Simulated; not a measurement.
## LiFePO4: which magnetic order is lowest

The structure is orthorhombic, space group Pnma (No. 62). Conventional cell: a = 10.324 Å, b = 6.006 Å, c = 4.690 Å, α = 90.00°, β = 90.00°, γ = 90.00°. Nearest to Li lie 6 O at 2.09 to 2.19 Å. Nearest to Fe lie 6 O at 2.06 to 2.25 Å. P has 4 O at 1.52 to 1.55 Å nearest. Nearest to O lie 1 P at 1.52 Å and 2 Li at 2.17 Å and 1 Fe at 2.20 Å. Nearest to O lie 1 P at 1.54 Å and 2 Li at 2.09 Å and 1 Fe at 2.11 Å. Nearest to O lie 1 P at 1.55 Å and 2 Fe at 2.06 to 2.25 Å and 1 Li at 2.19 Å. Farther neighbours and most contacts between anions are not listed.

```yaml
method: PBEsol with U = 4.5 eV on Fe d; plane-wave spin-polarised DFT, collinear, default PAW files, self-consistent single point (and 2 further levels or steps)
program: unnamed code
settings_of_one_run: cutoff 420 eV, 4×6×8 k-mesh, Fermi-Dirac occupations, smearing width 0.1 eV, start orbitals atoms
cost: 9 runs, 80 s in all on 1 × NVIDIA GB200 with 32 threads of Arm Neoverse V2, shared host (the runs of this entry)
notes: In doubt: couplings from runs with rigid moments are approximate, which bears on exchange couplings and what follows from them; warnings of the run leave room for a lower electronic state (in some of the runs), so energies may not be the lowest and differences between runs may mislead. Functional: PBEsol with U = 4.5 eV on Fe d. The cell is a database entry; whether it is the phase that this substance takes at low temperature was not checked, so the results belong to this structure alone.
lowest_state_found: antiferromagnetic (initial antiferro +−+−)
largest_site_moment_in_that_state: 3.42 μB
net_moment_a_cell_in_that_state: 0 μB
next_state: antiferromagnetic, 2.37 meV a magnetic atom higher
```

Of the runs that finished, the antiferromagnetic state from the start «antiferro +−+−» lies lowest, with moments up to 3.42 μB, 2.4 meV a magnetic atom below the next, another antiferromagnetic state. The moments on Fe change by no more than 1 % between the orders, so they keep their size.

## Magnetic state of FeSb2S4 (Berthierite) from several starts

The structure is orthorhombic, space group Pnma (No. 62). Conventional cell: a = 11.401 Å, b = 3.758 Å, c = 14.148 Å, α = 90.00°, β = 90.00°, γ = 90.00°. Nearest to Fe lie 6 S at 2.45 to 2.62 Å. Nearest to Sb lie 5 S at 2.49 to 2.94 Å. Nearest to Sb lie 3 S at 2.42 to 2.51 Å. Nearest to S lie 1 Sb at 2.42 Å and 2 Fe at 2.50 Å. Nearest to S lie 1 Fe at 2.45 Å and 2 Sb at 2.51 Å. S has 1 Fe at 2.50 Å and 2 Sb at 2.59 Å nearest. Farther neighbours and most contacts between anions are not listed.

```yaml
method: PBEsol with U = 4.5 eV on Fe d; plane-wave spin-polarised DFT, collinear, default PAW files, self-consistent single point (and 2 further levels or steps)
program: unnamed code
settings_of_one_run: cutoff 420 eV, 4×8×4 k-mesh, Fermi-Dirac occupations, smearing width 0.1 eV, start orbitals atoms
cost: 6 runs, 1.9 min in all on 1 × NVIDIA GB200 with 32 threads of Arm Neoverse V2, shared host (the runs of this entry)
notes: In doubt: couplings from runs with rigid moments are approximate, which bears on exchange couplings and what follows from them; warnings of the run leave room for a lower electronic state (in some of the runs), so energies may not be the lowest and differences between runs may mislead. The run is spin-polarised, with a total moment of 8.00 μB a cell. Functional: PBEsol with U = 4.5 eV on Fe d. The cell is a database entry; whether it is the phase that this substance takes at low temperature was not checked, so the results belong to this structure alone. A coupling run on the lowest state with moments reads a negative rotation (-57 meV a cell at q = (0.00, 0.40, 0.00) of its cell, a point of a coarse mesh), so another order, collinear or not, may lie lower; for orders in the ranking the self-consistent energies outweigh this reading.
lowest_state_found: ferrimagnetic (initial ferri +++−)
largest_site_moment_in_that_state: 3.48 μB
net_moment_a_cell_in_that_state: 8 μB
next_state: antiferromagnetic, 2.89 meV a magnetic atom higher
```

Of the runs that finished, the ferrimagnetic state from the start «ferri +++−» lies lowest, with moments up to 3.48 μB, 2.9 meV a magnetic atom below the next, an antiferromagnetic state. The moments on Fe change by no more than 1 % between the orders, so they keep their size.

### Collinear magnetic orders of BaCuP2O7

The cell holds 22 atoms: 2 Ba, 2 Cu, 4 P and 14 O. Its edges and angles: a = 5.231 Å, b = 7.353 Å, c = 7.578 Å, α = 103.0°, β = 90.8°, γ = 95.6°.

```yaml
method: PBEsol with U = 6 eV on Cu d; plane-wave spin-polarised DFT, collinear, default PAW files, self-consistent single point (and 1 further level or step)
program: unnamed code
settings_of_one_run: cutoff 420 eV, 6×4×4 k-mesh, Fermi-Dirac occupations, smearing width 0.02 eV, start orbitals atoms
cost: 3 runs, 15 s in all on 1 × NVIDIA GB200 with 32 threads of Arm Neoverse V2, shared host (the runs of this entry)
notes: Functional: PBEsol with U = 6 eV on Cu d. The cell is a database entry; whether it is the phase that this substance takes at low temperature was not checked, so the results belong to this structure alone.
lowest_state_found: antiferromagnetic (initial antiferro +−)
largest_site_moment_in_that_state: 0.709 μB
net_moment_a_cell_in_that_state: 0 μB
next_state: ferromagnetic, 0.0301 meV a magnetic atom higher
```

Of the runs that finished, the antiferromagnetic state from the start «antiferro +−» lies lowest, with moments up to 0.709 μB, 0.030 meV a magnetic atom below the next, a ferromagnetic state. The two lowest states lie so close that the mesh, the functional or spin–orbit coupling could swap them.

[Logs and program files are shortened in this print: banners, set-up blocks, solver, clock and traceback lines can be left out without a mark of their own.]

[Logs are printed without paths, hosts, clocks, repeated set-up lines and the standing remarks that a program may print on its own settings, such as how far it seeks lower states.]

[Hosts, paths, dates, database ids (printed as entryN), source tags and the programs' standing remarks are cut or masked in the printed files.]

[Where a cell is said to come from a database of computed structures, the database is the Materials Project.]
